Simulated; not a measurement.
# ZnS (F-43m): Mg_i (void), q = 0

One charge state (0) of a interstitial in ZnS (F-43m), run in a cell of 54 host atoms with 1 Mg put in.

Main program and level: unnamed code; plane-wave PAW DFT, r2SCAN; relaxation and single points of a defect supercell.

### 1. Set-up

The cell holds 55 atoms: 27 Zn, 27 S and 1 Mg. Its edges and angles: a = 11.435 Å, b = 11.435 Å, c = 11.435 Å, α = 60.0°, β = 60.0°, γ = 60.0°. It derives from ZnS (space group F-43m). Nearest the centre at fractional (0.083, 0.750, 0.750): Mg55 at 0.00 Å, Zn17 at 2.33 Å, Zn13 at 2.33 Å, Zn5 at 2.33 Å, Zn35 at 2.33 Å, S52 at 2.70 Å, S48 at 2.70 Å, S54 at 2.70 Å.

Known beforehand: the electronic dielectric constant, 6.09, and the static one, 9.21, computed on the host (DFPT, PBEsol, on the r2SCAN cell), and a cell off the functional's own equilibrium shifts the ionic part.

The cell's shortest repeat is 11.4 Å.

The total moment is held at 2 μB.

### 2. Relaxation, r2SCAN

Each atom starts 0.05 Å or so off its site in a random direction: a symmetric start keeps its symmetry, and would miss off-centre moves and Jahn–Teller distortions. Forces are taken at one point at (¼, ¼, ¼). The moment is locked at 2 μB to get this spin state; other moments, where tried, are runs of their own.

The input, q0_M2.relax/input.yaml:

```yaml
crystal:
  lattice:
    - [0.0, 8.08548368, 8.08548368]
    - [8.08548368, 0.0, 8.08548368]
    - [8.08548368, 8.08548368, 0.0]
  atoms:
    - { symbol: Zn, position: [0.0, 0.0, 0.0] }
    - { symbol: S, position: [0.25, 0.25, 0.25] }
    - { symbol: Zn, position: [0.0, 0.0, 0.33333333] }
    - { symbol: S, position: [0.25, 0.25, 0.58333333] }
    - { symbol: Zn, position: [0.0, 0.0, 0.66666667] }
    - { symbol: S, position: [0.25, 0.25, 0.91666667] }
    - { symbol: Zn, position: [0.0, 0.33333333, 0.0] }
    - { symbol: S, position: [0.25, 0.58333333, 0.25] }
    - { symbol: Zn, position: [0.0, 0.33333333, 0.33333333] }
    - { symbol: S, position: [0.25, 0.58333333, 0.58333333] }
    - { symbol: Zn, position: [0.0, 0.33333333, 0.66666667] }
    - { symbol: S, position: [0.25, 0.58333333, 0.91666667] }
    - { symbol: Zn, position: [0.0, 0.66666667, 0.0] }
    - { symbol: S, position: [0.25, 0.91666667, 0.25] }
    - { symbol: Zn, position: [0.0, 0.66666667, 0.33333333] }
    - { symbol: S, position: [0.25, 0.91666667, 0.58333333] }
    - { symbol: Zn, position: [0.0, 0.66666667, 0.66666667] }
    - { symbol: S, position: [0.25, 0.91666667, 0.91666667] }
    - { symbol: Zn, position: [0.33333333, 0.0, 0.0] }
    - { symbol: S, position: [0.58333333, 0.25, 0.25] }
    - { symbol: Zn, position: [0.33333333, 0.0, 0.33333333] }
    - { symbol: S, position: [0.58333333, 0.25, 0.58333333] }
    - { symbol: Zn, position: [0.33333333, 0.0, 0.66666667] }
    - { symbol: S, position: [0.58333333, 0.25, 0.91666667] }
    - { symbol: Zn, position: [0.33333333, 0.33333333, 0.0] }
    - { symbol: S, position: [0.58333333, 0.58333333, 0.25] }
    - { symbol: Zn, position: [0.33333333, 0.33333333, 0.33333333] }
    - { symbol: S, position: [0.58333333, 0.58333333, 0.58333333] }
    - { symbol: Zn, position: [0.33333333, 0.33333333, 0.66666667] }
    - { symbol: S, position: [0.58333333, 0.58333333, 0.91666667] }
    - { symbol: Zn, position: [0.33333333, 0.66666667, 0.0] }
    - { symbol: S, position: [0.58333333, 0.91666667, 0.25] }
    - { symbol: Zn, position: [0.33333333, 0.66666667, 0.33333333] }
    - { symbol: S, position: [0.58333333, 0.91666667, 0.58333333] }
    - { symbol: Zn, position: [0.33333333, 0.66666667, 0.66666667] }
    - { symbol: S, position: [0.58333333, 0.91666667, 0.91666667] }
    - { symbol: Zn, position: [0.66666667, 0.0, 0.0] }
    - { symbol: S, position: [0.91666667, 0.25, 0.25] }
    - { symbol: Zn, position: [0.66666667, 0.0, 0.33333333] }
    - { symbol: S, position: [0.91666667, 0.25, 0.58333333] }
    - { symbol: Zn, position: [0.66666667, 0.0, 0.66666667] }
    - { symbol: S, position: [0.91666667, 0.25, 0.91666667] }
    - { symbol: Zn, position: [0.66666667, 0.33333333, 0.0] }
    - { symbol: S, position: [0.91666667, 0.58333333, 0.25] }
    - { symbol: Zn, position: [0.66666667, 0.33333333, 0.33333333] }
    - { symbol: S, position: [0.91666667, 0.58333333, 0.58333333] }
    - { symbol: Zn, position: [0.66666667, 0.33333333, 0.66666667] }
    - { symbol: S, position: [0.91666667, 0.58333333, 0.91666667] }
    - { symbol: Zn, position: [0.66666667, 0.66666667, 0.0] }
    - { symbol: S, position: [0.91666667, 0.91666667, 0.25] }
    - { symbol: Zn, position: [0.66666667, 0.66666667, 0.33333333] }
    - { symbol: S, position: [0.91666667, 0.91666667, 0.58333333] }
    - { symbol: Zn, position: [0.66666667, 0.66666667, 0.66666667] }
    - { symbol: S, position: [0.91666667, 0.91666667, 0.91666667] }
    - { symbol: Mg, position: [0.083333, 0.75, 0.75] }
  host:
    repeats: [3, 3, 3]
    atoms:
      - { symbol: Zn, position: [0.0, 0.0, 0.0] }
      - { symbol: S, position: [0.75, 0.75, 0.75] }
basis:
  ecutwfc: 500
  xc_grid: 2
hamiltonian:
  xc: r2scan
  pseudopotentials: { kind: paw, paw: { folder: soft_1 } }
kpoints:
  mp_grid: { grid: [1, 1, 1], shift: [0.25, 0.25, 0.25] }
magnetization:
  spin_polarized: true
  initial_magnetization: 2
  spin_locking: { lock_magnetization: hard }
scf:
  occupations: { method: fixed }
  max_iter: 60
output:
  forces: true
  charged_corrections:
    epsilon: 6.09
    static_epsilon: 9.21
    defect_position: [0.083333, 0.75, 0.75]
relax:
  f_tol: 0.02
  max_steps: 80
  random_displacement: { amplitude: 0.05, seed: 8754 }
checkpoint:
  write: "../q0_M2.relax.run"
  compress: false
  write_wavefunctions: true
  write_every: 100000
```

Started as:

```
$ dft run input.yaml --threads 4 --pin off --max-ram 15073MiB --backend cpu --events-out ev --progress --plain --runs-dir out
```

Numbers of over 12 decimals in the logs are rounded to 6 here.

What it wrote:

```text
[... repeated set-up lines and file paths are left out, and long positions are rounded to six places ...]
Warning: This run holds its total moment fixed (magnetization.spin_locking.lock_magnetization: hard) and mixes its density by anderson or broyden (scf.mixing.algorithm, typed or taken by auto). [...]
Engine: dft, aarch64-unknown-linux-gnu
Pseudopotentials: kind: paw
Pseudopotential: Zn, paw, valence charge 12, recommended cutoff 500 eV (meta_gga), soft_1/Zn.paw
Pseudopotential: S, paw, valence charge 6, recommended cutoff 500 eV (meta_gga), soft_1/S.paw
Pseudopotential: Mg, paw, valence charge 10, recommended cutoff 500 eV (meta_gga), soft_1/Mg.paw
Functional definition: r2SCAN
  parameter k0 = 0.174
  parameter k1 = 0.065
  parameter a1 = 4.9479
  exchange = r2scan_x(k0 = k0, k1 = k1, a1 = a1)
  correlation = r2scan_c
Crystal: 55 atoms, lattice volume = 1057.178 Å³
Basis set: ecut = 500 eV, 26813 PW (Γ), exchange–correlation on 180×180×180 points (8 copies of the dense FFT grid, shifted against one another)
Bands: 304, of which v1, the nominal top of the filled ones, is band 248 counted from 1 (247 counted from 0)
Symmetry: 1 space group operations
k-points: 1
Non-local potential: Zn, projectors of the file, l = 0: 2, l = 1: 2, l = 2: 3, l = 3: 1
Non-local potential: S, projectors of the file, l = 0: 2, l = 1: 2, l = 2: 1
Non-local potential: Mg, projectors of the file, l = 0: 3, l = 1: 2, l = 2: 1
PAW form: soft (Blöchl's): semilocal exchange-correlation on the pseudo side does not see the compensation charge
PAW frozen core: Zn, regenerated for the run's functional (the file was generated under x = pbe(κ = 0.804, μ = 0.219515), c = pbe(β = 0.066725))
PAW frozen core: S, regenerated for the run's functional (the file was generated under x = pbe(κ = 0.804, μ = 0.219515), c = pbe(β = 0.066725))
PAW frozen core: Mg, regenerated for the run's functional (the file was generated under x = pbe(κ = 0.804, μ = 0.219515), c = pbe(β = 0.066725))
PAW one-centre angular grid: Zn, 590 points (default); XC on 160 Gauss nodes
PAW one-centre angular grid: S, 302 points (default); XC on 160 Gauss nodes
PAW one-centre angular grid: Mg, 302 points (default); XC on 224 Gauss nodes
Initial density: superposition of atomic densities (chi_scale 0.1, normalization cell, long waves kept (reshape's long-wave potential 0.17 eV rms))
Starting moments: Σ|m| = 2 μB on 55 of 55 sites
Initial wavefunctions: pseudopotential atomic-orbital guess
Functional: x = r2scan, c = r2scan; τ floored in thin density (d = 2e-4 eV/Å³)
SCF iter   1: F=—  HF=-116222.773805 eV  |F-HF|=—  |Δ(HF+E_count)|=         —  Δρ=2.81e-2 (↑2.44e-2 ↓2.81e-2)  dr2=1.87e1  dr2_τ=1.08e-1  dr2_m=9.42e-2  M=2.000 μB ∫|m|=2.003 μB  β_m=1.20  ethr=3.10e-3  ⟨swp⟩=6.0  Hψ=2242  notcnv=0  defer=102
preconditioner: auto → Resta (q_TF=auto, 2.405 Å⁻¹)  ε∞=5.4  [insulator: Δε(μ)=0.180 eV  Ē_g=11.992 eV  n_scr=258 (ndim 8)  ℏωp=25.2 eV  f_vac=0.000  ε∞_Penn≈5.4]
spin=Collinear: Resta preconditioning applied to the charge; magnetization (m = ρ↑ − ρ↓) channel mixes plain (no charge-response kernel on spin).
SCF iter   2: F=—  HF=-116221.268717 eV  |F-HF|=—  |Δ(HF+E_count)|=    1.51e0  Δρ=1.56e-2 (↑1.56e-2 ↓1.52e-2)  dr2=7.88e0  dr2_τ=1.21e-2  dr2_m=3.70e-3  M=2.000 μB ∫|m|=2.090 μB  β_m=1.20  ethr=3.10e-3  ⟨swp⟩=3.5  Hψ=1079  notcnv=0  defer=103  κ⁻¹=1.0e0(r=1)
SCF iter   3: F=—  HF=-116220.873346 eV  |F-HF|=—  |Δ(HF+E_count)|=   3.95e-1  Δρ=5.65e-3 (↑5.45e-3 ↓5.65e-3)  dr2=1.24e0  dr2_τ=3.44e-3  dr2_m=1.00e-2  M=2.000 μB ∫|m|=2.164 μB  β_m=1.20  ethr=1.59e-3  ⟨swp⟩=4.0  Hψ=1020  notcnv=0  defer=107  κ⁻¹=5.5e-2(r=2)
SCF iter   4: F=—  HF=-116220.890894 eV  |F-HF|=—  |Δ(HF+E_count)|=   1.75e-2  Δρ=2.63e-3 (↑2.38e-3 ↓2.63e-3)  dr2=2.52e-1  dr2_τ=8.17e-4  dr2_m=4.33e-3  M=2.000 μB ∫|m|=2.125 μB  β_m=1.20  ethr=2.49e-4  ⟨swp⟩=3.0  Hψ=1113  notcnv=0  defer=108  κ⁻¹=1.7e-2(r=3)
SCF iter   5: F=—  HF=-116220.934229 eV  |F-HF|=—  |Δ(HF+E_count)|=   4.33e-2  Δρ=1.57e-3 (↑1.57e-3 ↓1.46e-3)  dr2=1.05e-1  dr2_τ=2.88e-4  dr2_m=6.83e-4  M=2.000 μB ∫|m|=2.119 μB  β_m=1.20  ethr=5.07e-5  ⟨swp⟩=3.0  Hψ=963  notcnv=0  defer=108  κ⁻¹=4.6e-3(r=4)
SCF iter   6: F=—  HF=-116220.954060 eV  |F-HF|=—  |Δ(HF+E_count)|=   1.98e-2  Δρ=5.64e-4 (↑5.33e-4 ↓5.64e-4)  dr2=1.03e-2  dr2_τ=5.35e-5  dr2_m=3.40e-4  M=2.000 μB ∫|m|=2.120 μB  β_m=1.20  ethr=2.11e-5  ⟨swp⟩=3.5  Hψ=1011  notcnv=0  defer=108  κ⁻¹=5.7e-4(r=5)
SCF iter   7: F=—  HF=-116220.955616 eV  |F-HF|=—  |Δ(HF+E_count)|=   1.56e-3  Δρ=4.35e-4 (↑4.35e-4 ↓4.17e-4)  dr2=5.23e-3  dr2_τ=2.12e-5  dr2_m=4.94e-5  M=2.000 μB ∫|m|=2.122 μB  β_m=1.20  ethr=2.08e-6  ⟨swp⟩=2.5  Hψ=1002  notcnv=0  defer=108  κ⁻¹=1.5e-4(r=6)
SCF iter   8: F=—  HF=-116220.956630 eV  |F-HF|=—  |Δ(HF+E_count)|=   1.01e-3  Δρ=1.93e-4 (↑1.84e-4 ↓1.93e-4)  dr2=1.27e-3  dr2_τ=4.70e-6  dr2_m=7.57e-6  M=2.000 μB ∫|m|=2.126 μB  β_m=1.20  ethr=1.05e-6  ⟨swp⟩=2.5  Hψ=1109  notcnv=0  defer=108  κ⁻¹=3.4e-5(r=7)
SCF iter   9: F=—  HF=-116220.957162 eV  |F-HF|=—  |Δ(HF+E_count)|=   5.31e-4  Δρ=8.51e-5 (↑8.51e-5 ↓7.60e-5)  dr2=1.94e-4  dr2_τ=1.16e-6  dr2_m=6.84e-6  M=2.000 μB ∫|m|=2.126 μB  β_m=1.20  ethr=2.56e-7  ⟨swp⟩=2.0  Hψ=930  notcnv=0  defer=108  κ⁻¹=1.2e-5(r=8)
SCF iter  10: F=—  HF=-116220.957305 eV  |F-HF|=—  |Δ(HF+E_count)|=   1.44e-4  Δρ=5.87e-5 (↑5.87e-5 ↓5.80e-5)  dr2=1.07e-4  dr2_τ=3.78e-7  dr2_m=5.79e-7  M=2.000 μB ∫|m|=2.124 μB  β_m=1.20  ethr=3.92e-8  ⟨swp⟩=2.0  Hψ=965  notcnv=0  defer=108  κ⁻¹=3.5e-6(r=8)
SCF iter  11: F=—  HF=-116220.957319 eV  |F-HF|=—  |Δ(HF+E_count)|=   1.40e-5  Δρ=2.61e-5 (↑2.61e-5 ↓2.53e-5)  dr2=2.37e-5  dr2_τ=8.32e-8  dr2_m=3.50e-7  M=2.000 μB ∫|m|=2.124 μB  β_m=1.20  ethr=2.15e-8  ⟨swp⟩=2.0  Hψ=930  notcnv=0  defer=108  κ⁻¹=7.4e-6(r=8)
SCF iter  12: F=—  HF=-116220.957304 eV  |F-HF|=—  |Δ(HF+E_count)|=   1.53e-5  Δρ=9.82e-6 (↑9.82e-6 ↓9.75e-6)  dr2=2.96e-6  dr2_τ=2.37e-8  dr2_m=8.59e-8  M=2.000 μB ∫|m|=2.123 μB  β_m=1.20  ethr=2.02e-9  ⟨swp⟩=4.5  Hψ=2042  notcnv=0  κ⁻¹=1.2e-5(r=8)
SCF iter  13: F=-116220.957309 eV  HF=-116220.957307 eV  |F-HF|=1.58e-6  |Δ(HF+E_count)|=   2.84e-6  Δρ=6.26e-6 (↑6.26e-6 ↓6.16e-6)  dr2=7.87e-7  dr2_τ=6.65e-9  dr2_m=1.38e-8  M=2.000 μB ∫|m|=2.124 μB  ethr=5.97e-10  ⟨swp⟩=4.0  Hψ=1825  notcnv=0
SCF 1 converged in 13 iterations: F = -116220.957309 eV  dr2 = 7.87e-7
  greatest PAW one-centre occupation: 1.000 electrons in one spin orbital (limit 2), on the Mg atom at site 54 (counted from 0), in its partial waves of l = 0
[...]
relax step   5: F+E_penalty+E_count = -116222.72132660 eV  Δ(F+E_penalty+E_count) = +1.316e-2 eV  max|allowed force component| = 2.083e-1 eV/Å  Δτ_max = 0.1052 Å  (10 SCF iters, dr2 threshold 1.63e-6 eV, rejected (line search))
relax step   6: F+E_penalty+E_count = -116222.74942818 eV  Δ(F+E_penalty+E_count) = -1.494e-2 eV  max|allowed force component| = 3.144e-2 eV/Å  Δτ_max = 0.0309 Å  (12 SCF iters, accepted)
SCF iter   1: F=—  HF=-116222.747594 eV  |F-HF|=—  |Δ(HF+E_count)|=         —  Δρ=1.85e-4 (↑1.63e-4 ↓1.85e-4)  dr2=7.61e-4  dr2_τ=8.10e-4  dr2_m=1.65e-5  M=2.000 μB ∫|m|=2.132 μB  β_m=1.20  ethr=1.88e-6  ⟨swp⟩=5.5  Hψ=1546  notcnv=0  defer=108
SCF iter   2: F=—  HF=-116222.750093 eV  |F-HF|=—  |Δ(HF+E_count)|=   2.50e-3  Δρ=1.26e-4 (↑1.26e-4 ↓1.20e-4)  dr2=3.23e-4  dr2_τ=1.40e-6  dr2_m=1.19e-6  M=2.000 μB ∫|m|=2.132 μB  β_m=1.20  ethr=1.53e-7  ⟨swp⟩=2.0  Hψ=1156  notcnv=0  defer=108  κ⁻¹=1.0e0(r=1)
SCF iter   3: F=—  HF=-116222.750112 eV  |F-HF|=—  |Δ(HF+E_count)|=   1.87e-5  Δρ=8.58e-5 (↑8.27e-5 ↓8.58e-5)  dr2=1.53e-4  dr2_τ=5.55e-7  dr2_m=1.72e-7  M=2.000 μB ∫|m|=2.132 μB  β_m=1.20  ethr=6.51e-8  ⟨swp⟩=1.5  Hψ=510  notcnv=0  defer=106  κ⁻¹=3.3e-2(r=2)
SCF iter   4: F=—  HF=-116222.750146 eV  |F-HF|=—  |Δ(HF+E_count)|=   3.44e-5  Δρ=1.87e-5 (↑1.87e-5 ↓1.62e-5)  dr2=1.34e-5  dr2_τ=3.70e-8  dr2_m=2.55e-7  M=2.000 μB ∫|m|=2.132 μB  β_m=1.20  ethr=3.09e-8  ⟨swp⟩=2.0  Hψ=970  notcnv=0  defer=100  κ⁻¹=3.0e-3(r=3)
SCF iter   5: F=—  HF=-116222.750798 eV  |F-HF|=—  |Δ(HF+E_count)|=   6.52e-4  Δρ=1.23e-5 (↑1.19e-5 ↓1.23e-5)  dr2=7.62e-6  dr2_τ=1.40e-8  dr2_m=8.45e-9  M=2.000 μB ∫|m|=2.132 μB  β_m=1.20  ethr=2.71e-9  ⟨swp⟩=2.0  Hψ=900  notcnv=0  defer=100  κ⁻¹=9.7e-4(r=4)
SCF iter   6: F=—  HF=-116222.750799 eV  |F-HF|=—  |Δ(HF+E_count)|=   1.23e-6  Δρ=4.65e-6 (↑3.79e-6 ↓4.65e-6)  dr2=6.66e-7  dr2_τ=6.35e-9  dr2_m=4.54e-8  M=2.000 μB ∫|m|=2.132 μB  β_m=1.20  ethr=1.54e-9  ⟨swp⟩=2.0  Hψ=994  notcnv=0  defer=100  κ⁻¹=2.3e-4(r=5)
SCF iter   7: F=—  HF=-116222.750799 eV  |F-HF|=—  |Δ(HF+E_count)|=   2.43e-7  Δρ=2.46e-6 (↑2.40e-6 ↓2.46e-6)  dr2=2.72e-7  dr2_τ=8.67e-10  dr2_m=1.02e-9  M=2.000 μB ∫|m|=2.132 μB  β_m=1.20  ethr=1.34e-10  ⟨swp⟩=2.0  Hψ=970  notcnv=0  defer=100  κ⁻¹=6.1e-5(r=6)
SCF iter   8: F=-116222.750799 eV  HF=-116222.750799 eV  |F-HF|=8.25e-9  |Δ(HF+E_count)|=   4.00e-8  Δρ=1.20e-6 (↑1.19e-6 ↓1.20e-6)  dr2=6.57e-8  dr2_τ=2.99e-10  dr2_m=2.20e-10  M=2.000 μB ∫|m|=2.132 μB  ethr=2.02e-11  ⟨swp⟩=3.0  Hψ=2407  notcnv=0
SCF 7 converged in 8 iterations: F = -116222.750799 eV  dr2 = 6.57e-8
relax step   7: F+E_penalty+E_count = -116222.75079942 eV  Δ(F+E_penalty+E_count) = -1.371e-3 eV  max|allowed force component| = 1.321e-2 eV/Å  Δτ_max = 0.0069 Å  (8 SCF iters, accepted)
NSCF: frozen V_eff on 1 k-points
the band table was solved once a step of the walk had ended and its energy, with any forces and stress, was formed, with the checks that follow a solve (2638 applications of the Hamiltonian). They found nothing against the state; [...]
iter 1 solved again at ethr=1.32e-11 eV; its pass at ethr=3.10e-3 eV (dr2=6.56e-8 eV) is discarded
SCF iter   1: F=—  HF=-116222.750799 eV  |F-HF|=—  |Δ(HF+E_count)|=         —  Δρ=1.20e-6 (↑1.19e-6 ↓1.20e-6)  dr2=6.56e-8  dr2_τ=2.99e-10  dr2_m=2.20e-10  M=2.000 μB ∫|m|=2.132 μB  β_m=1.20  ethr=1.32e-11  ⟨swp⟩=1.0  Hψ=1690  notcnv=0
SCF iter   2: F=-116222.750799 eV  HF=-116222.750799 eV  |F-HF|=9.11e-9  |Δ(HF+E_count)|=   1.12e-8  Δρ=8.91e-7 (↑8.91e-7 ↓8.91e-7)  dr2=3.69e-8  dr2_τ=1.02e-10  dr2_m=2.03e-11  M=2.000 μB ∫|m|=2.132 μB  ethr=1.32e-11  ⟨swp⟩=3.0  Hψ=1541  notcnv=0
SCF 8 converged in 2 iterations: F = -116222.750799 eV  dr2 = 3.69e-8
NSCF: frozen V_eff on 1 k-points
the band table was solved once a step of the walk had ended and its energy, with any forces and stress, was formed, with the checks that follow a solve (1847 applications of the Hamiltonian). They found nothing against the state; [...]
SCF converged after 2 iterations
Stability not checked: this state was not tested for a lower state beside it, because the mixer in use, unlike msr1, does not test its closes by its own steps (another_mixer; see scf.mixing.algorithm and scf.lower_state_search)
Magnetization: 2.0000 μB (249.0000 up, 247.0000 down)
Absolute magnetization: 2.1595 μB (∫|ρ↑−ρ↓|, with the PAW one-centre terms)
Spin contamination: 0.0050 ħ² per cell (⟨S²⟩ above its minimum at these occupations)
Per-site moments (μB) at R_I (Å): [(0.0062503, 0.959373), (0.012995, 0.956269), (0.00991897, 0.954384), [... 52 left out ...]
Free energy (F): -116222.750799 eV
Harris-Foulkes:  -116222.750799 eV  (|F-HF|=9.11e-9)
Internal energy: -116222.750799 eV  (E = F + TS)
E sigma→0 (E₀):  -116222.750799 eV
Fermi energy:    8.907298 (↑ 8.977953, ↓ 5.736917) eV
--- Per-component energies (eV) ---
  E_band       = -305.248708
  E_kinetic    = 6892.889842
  E_local      = -62829.435347  (includes V_loc(G=0)·N_el)
  E_nonlocal   = 23436.204084
  E_hartree    = 23977.974999
  E_xc         = -4188.427302
  E_vxc        = -3838.904621  (∫ρ·V_xc dr)
  E_paw        = -68703.574893  (= ΣΔE_a)
  E_vpaw       = -12108.979978  (= ΣTr[D̂ρ^β])
  E_aug_tail   = 0.001884  (compensation charges beyond the density's cutoff)
  E_vtau       = 187.025708  (kinetic-family band-sum trace: ∫τ·v_τ [+ j·A + Jᵃ·Aᵃ] dr)
  E_ewald      = -34800.463501
  E_core_change = -7.920565  (= ΣΔE_core)
  E_smearing   = -0.000000  (= −TS)
  E_closure    = 0.000000  (closes the sum)
  Σ components = -116222.750799   (vs F -116222.750799, Δ=0.00e0)
--- Forces (eV/Å), atoms counted from 1 ---
  atom   1  Zn    -0.00469000     0.00116254    -0.00092730
  atom   2  S     -0.00467799     0.00228912     0.00582843
  [... 2 atoms left out ...]
  atom   5  Zn    -0.00747722    -0.00771175    -0.01002232
  [... 4 atoms left out ...]
  atom  10  S     -0.00806497     0.00768910     0.01038007
  [... 2 atoms left out ...]
  atom  13  Zn    -0.00752732    -0.00281072    -0.01064780
  [... 2 atoms left out ...]
  atom  16  S      0.00744047     0.00582924     0.00830637
  atom  17  Zn    -0.00524237    -0.00397634    -0.00161654
  [... 17 atoms left out ...]
  atom  35  Zn    -0.00813784    -0.00780727    -0.00570056
  [... 12 atoms left out ...]
  atom  48  S      0.01068938     0.00844700    -0.01138436
  [... 3 atoms left out ...]
  atom  52  S      0.00894635    -0.01094853     0.01039635
  [... 1 atom left out ...]
  atom  54  S      0.01093624     0.00347242     0.01027316
  atom  55  Mg    -0.00975349     0.00018512    -0.01318070
  max |Σ_I F_I| component: 8.66e-4 eV/Å
--- Band table (eV) ---
  k-point 0 ↑: bands = ["-72.0336", "-37.1616", "-37.1612", "-37.1237", [... 296 left out ...] "12.9518", "13.0608", "13.0612", "13.1660"]
  k-point 0 ↓: bands = ["-71.9961", "-37.1155", "-37.1151", "-37.0563", [... 296 left out ...] "13.0259", "13.1126", "13.1128", "13.2131"]
--- Relaxed structure (7 steps of the walk, 6 accepted, 0 SCFs on fresh bases) ---
  F+E_penalty+E_count = -116222.75079942 eV   max|allowed force component| = 1.321e-2 eV/Å
  atoms:
    - { symbol: Zn, position: [-0.000520, -0.001347, -0.001803] }
    - { symbol: S, position: [0.250086, 0.248859, 0.248409] }
    [... 2 atoms left out ...]
    - { symbol: Zn, position: [-0.015264, 0.036685, 0.650882] }
    [... 4 atoms left out ...]
    - { symbol: S, position: [0.264851, 0.578068, 0.577710] }
    [... 2 atoms left out ...]
    - { symbol: Zn, position: [-0.015541, 0.651928, 0.035010] }
    [... 2 atoms left out ...]
    - { symbol: S, position: [0.246192, 0.913057, 0.584234] }
    - { symbol: Zn, position: [-2.6177695071794016e-5, 0.666484, 0.667218] }
    [... 17 atoms left out ...]
    - { symbol: Zn, position: [0.368891, 0.651463, 0.651240] }
    [... 12 atoms left out ...]
    - { symbol: S, position: [0.910895, 0.577934, 0.931596] }
    [... 3 atoms left out ...]
    - { symbol: S, position: [0.911414, 0.931869, 0.577923] }
    [... 1 atom left out ...]
    - { symbol: S, position: [0.917811, 0.913041, 0.912458] }
    - { symbol: Mg, position: [0.089043, 0.757216, 0.754894] }
```

It took 9 min on 4 threads of Arm Neoverse V1, shared host; peak memory 4.8 GiB.

[end of part 1 of 2]

[Logs are printed without paths, hosts, clocks, repeated set-up lines and the standing remarks that a program may print on its own settings, such as how far it seeks lower states.]

[Hosts, paths, dates, database ids (printed as entryN), source tags and the programs' standing remarks are cut or masked in the printed files.]

[A defect's name tells the site on which it was built; relaxed atoms can leave that site.]

[For some hosts the program warned that the k-mesh of the response run may be too coarse for force constants and the static dielectric constant; such warnings are not shown here.]
